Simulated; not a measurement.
# Magnetic state of EuNbO3 from several starts, part 2 of 2

A self-consistent run ends on one state, which hangs on the start. Several orders of EuNbO3 are therefore started and their energies compared.

Plane-wave spin-polarised DFT; first run at PBEsol with U = 6 eV on Eu f; each input names its own settings.

So far. Step 2 (Start 1: ferro +): The run ends ferromagnetic, with moments up to 6.87 μB. Step 3 (Run 2 (antiferro q=(1/2,1/2,1/2) +−)): The run ends antiferromagnetic, with moments up to 6.87 μB, 0.588 meV an atom above the first run in free energy.

The database entry behind the starting cell lists a temperature of 500 K, so it need not match the best structure at ambient conditions.

### 4. Start 3: antiferro q=(0,1/2,1/2) +−

Level of this step: PBEsol with U = 6 eV on Eu f; plane-wave spin-polarised DFT, collinear, default PAW files, self-consistent single point.

The density is converged from the given moments; the state reached depends on that start.

The cell is doubled to 10 atoms to hold this order.

This run holds the same structure in another cell (a 8.055 → 4.028 Å, b 5.696 → 8.055 Å, α 60.0 → 45.0°, β 45.0 → 90.0°, γ 45.0 → 90.0°).

File input.yaml:

```yaml
crystal:
  lattice:
    - [4.02753, 0.0, 0.0]
    - [0.0, 8.05506, 0.0]
    - [0.0, 4.02753, 4.02753]
  atoms:
    - { symbol: Eu, position: [0.5, 0.0, 0.5], spin: 7.0 }
    - { symbol: Eu, position: [0.5, 0.5, 0.5], spin: -7.0 }
    - { symbol: Nb, position: [0.0, 0.0, 0.0] }
    - { symbol: Nb, position: [0.0, 0.5, 0.0] }
    - { symbol: O, position: [0.5, 0.0, 0.0] }
    - { symbol: O, position: [0.5, 0.5, 0.0] }
    - { symbol: O, position: [0.0, 0.25, 0.0] }
    - { symbol: O, position: [0.0, 0.75, 0.0] }
    - { symbol: O, position: [0.0, 0.75, 0.5] }
    - { symbol: O, position: [0.0, 0.25, 0.5] }
magnetization:
  spin_polarized: true
kpoints:
  mp_grid: { grid: [6, 3, 6] }
hamiltonian:
  xc: pbesol
  hubbard:
    sites: [{ species: Eu, l: f, u_eff: 6.0 }]
    projectors: ortho-atomic
scf:
  occupations: { method: fermi_dirac, width: 0.02 }
  lower_state_search: "off"
checkpoint:
  write: ground.run
  compress: false
  write_wavefunctions: false
  write_every: 100000
```

Command:

```sh
$ dft run input.yaml --threads 4 --pin off --max-ram 8192MiB --backend cpu --events-out ev --progress --plain --runs-dir out
```

Numbers of over 12 decimals in the logs are rounded to 6 here.

The program printed:

```text
[...]
Crystal: 10 atoms, lattice volume = 130.661 Å³
Basis set: ecut = 420 eV, 2569 PW (Γ)
Bands: 66, of which v1, the nominal top of the filled ones, is band 48 counted from 1 (47 counted from 0)
Symmetry: 16 space group operations
[...]
k-points: 24 of 108
[...]
Starting moments: Σ|m| = 14 μB on 2 of 10 sites
[...]
Free energy (F): -29697.693651 eV
[...]
Internal energy: -29697.687947 eV  (E = F + TS)
E sigma→0 (E₀):  -29697.690799 eV
Entropy (-TS):   -0.005704 eV (-0.570 meV/atom)
Fermi energy:    14.780178 eV
[...]
Occupation matrices written to <dir>
[key lines of the parts left out:]
SCF converged after 13 iterations
Magnetization: 0.0000 μB (48.0000 up, 48.0000 down)
```

Elapsed: 5.5 s, on 4 threads of Arm Neoverse V1, shared host; peak memory 0.78 GiB.

Site moment by atom:

| atom | site moment (μB) |
| --- | --- |
| Eu1 | 6.87 |
| Eu2 | -6.87 |
| Nb3 | 0.00 |
| Nb4 | 0.00 |
| O5 | 0.00 |
| O6 | 0.00 |
| O7 | 0.00 |
| O8 | 0.00 |
| O9 | 0.00 |
| O10 | 0.00 |

The run ends antiferromagnetic, with moments up to 6.87 μB, 0.490 meV an atom above the first run in free energy.

### 5. Order 4, typed as antiferro q=(0,0,1/2) +−

The density is converged from the given moments; the state reached depends on that start.

The cell is doubled to 10 atoms to hold this order.

This run holds the same structure in another cell (b 8.055 → 4.028 Å, c 5.696 → 8.055 Å, α 45.0 → 90.0°).

input.yaml, the sections that differ from step 4:

```yaml
crystal:
  lattice:
    - [4.02753, 0.0, 0.0]
    - [0.0, 4.02753, 0.0]
    - [0.0, 0.0, 8.05506]
  atoms:
    - { symbol: Eu, position: [0.5, 0.5, 0.25], spin: 7.0 }
    - { symbol: Eu, position: [0.5, 0.5, 0.75], spin: -7.0 }
    - { symbol: Nb, position: [0.0, 0.0, 0.0] }
    - { symbol: Nb, position: [0.0, 0.0, 0.5] }
    - { symbol: O, position: [0.5, 0.0, 0.0] }
    - { symbol: O, position: [0.5, 0.0, 0.5] }
    - { symbol: O, position: [0.0, 0.5, 0.0] }
    - { symbol: O, position: [0.0, 0.5, 0.5] }
    - { symbol: O, position: [0.0, 0.0, 0.25] }
    - { symbol: O, position: [0.0, 0.0, 0.75] }
kpoints:
  mp_grid: { grid: [6, 6, 3] }
# magnetization, hamiltonian, scf, checkpoint: as in step 4
```

The program printed:

```text
[...]
Crystal: 10 atoms, lattice volume = 130.661 Å³
Basis set: ecut = 420 eV, 2587 PW (Γ)
Bands: 66, of which v1, the nominal top of the filled ones, is band 48 counted from 1 (47 counted from 0)
Symmetry: 16 space group operations
[...]
k-points: 20 of 108
[...]
Starting moments: Σ|m| = 14 μB on 2 of 10 sites
[...]
Free energy (F): -29697.694677 eV
[...]
Internal energy: -29697.689121 eV  (E = F + TS)
E sigma→0 (E₀):  -29697.691899 eV
Entropy (-TS):   -0.005555 eV (-0.556 meV/atom)
Fermi energy:    14.777194 eV
[...]
Occupation matrices written to <dir>
[key lines of the parts left out:]
SCF converged after 15 iterations
Magnetization: 0.0000 μB (48.0000 up, 48.0000 down)
```

Wall time 6.2 s (4 threads); peak memory 0.75 GiB.

The run ends antiferromagnetic, with moments up to 6.87 μB, 0.387 meV an atom above the first run in free energy.

### 6. The states side by side

Lowest of the starts tried; no proof of the ground state. Ranking, by row:

| typed order | final state | order kept | energy over the lowest (meV an atom) | energy (meV a magnetic atom) | largest moment (μB) | net moment (μB a cell) | atoms |
| --- | --- | --- | --- | --- | --- | --- | --- |
| ferro + | ferromagnetic | yes | 0 | 0 | 6.874 | 7.085 | 5 |
| antiferro q=(0,0,1/2) +- | antiferromagnetic | yes | 0.387 | 1.937 | 6.869 | 0 | 10 |
| antiferro q=(0,1/2,1/2) +- | antiferromagnetic | yes | 0.49 | 2.45 | 6.869 | 0 | 10 |
| antiferro q=(1/2,1/2,1/2) +- | antiferromagnetic | yes | 0.588 | 2.941 | 6.869 | 0 | 10 |

### 7. Check by the couplings

Couplings from a run on the lowest state (constrained moments), the nearest shells, then any above a tenth of the largest J:

| pair | distance (Å) | mean J (meV) | range within the shell (meV) |
| --- | --- | --- | --- |
| Eu–Eu | 4.03 | 0.211 | 0 |
| Eu–Eu | 5.70 | 0.0550 | 0 |
| Eu–Eu | 6.98 | 0.0394 | 0 |
| Eu–Eu | 8.06 | -0.0602 | 0 |
| Eu–Eu | 9.01 | 0.00938 | 0 |

With E = −Σ J e·e over ordered pairs, summed pair by pair out to 9.87 Å, the orders cost (meV a magnetic atom):

| typed order | self-consistent | from the couplings |
| --- | --- | --- |
| ferro + | 0.0 | 0.0 |
| antiferro q=(0,0,1/2) +- | 1.9 | 2.6 |
| antiferro q=(0,1/2,1/2) +- | 2.4 | 2.9 |
| antiferro q=(1/2,1/2,1/2) +- | 2.9 | 3.6 |

### 8. Results

| Property | Result |
| --- | --- |
| lowest state found | ferromagnetic (typed ferro +) |
| largest site moment in that state | 6.87 μB |
| net moment a cell in that state | 7.09 μB |
| next state | antiferromagnetic, 1.94 meV a magnetic atom higher |

Of the runs that finished, the ferromagnetic state from the start «ferro +» lies lowest, with moments up to 6.87 μB, 1.9 meV a magnetic atom below the next, an antiferromagnetic state. The two lowest states lie so close that the mesh, the functional or spin–orbit coupling could swap them. The moments on Eu change by no more than 1 % between the orders, so they keep their size. The couplings rank the orders as the self-consistent runs do; the largest miss is 0.671 meV, on an order at 2.94 meV.

What this leaves open: Only free energies at a smearing of 0.02 eV are compared; with states at the Fermi level the differences shift at zero width. Only 4 distinct collinear end states were compared; further patterns, canted and longer-period orders are not in the ranking. The cell is a database entry; whether it is the phase that this substance takes at low temperature was not checked, so the results belong to this structure alone. The program's own search for lower states was off in the run that this rests on. The 4f shell is half filled, so it carries no orbital moment to first order.

[Logs and program files are shortened in this print: banners, set-up blocks, solver, clock and traceback lines can be left out without a mark of their own.]

[Logs are printed without paths, hosts, clocks, repeated set-up lines and the standing remarks that a program may print on its own settings, such as how far it seeks lower states.]

[Hosts, paths, dates, database ids (printed as entryN), source tags and the programs' standing remarks are cut or masked in the printed files.]

[Where a cell is said to come from a database of computed structures, the database is the Materials Project.]
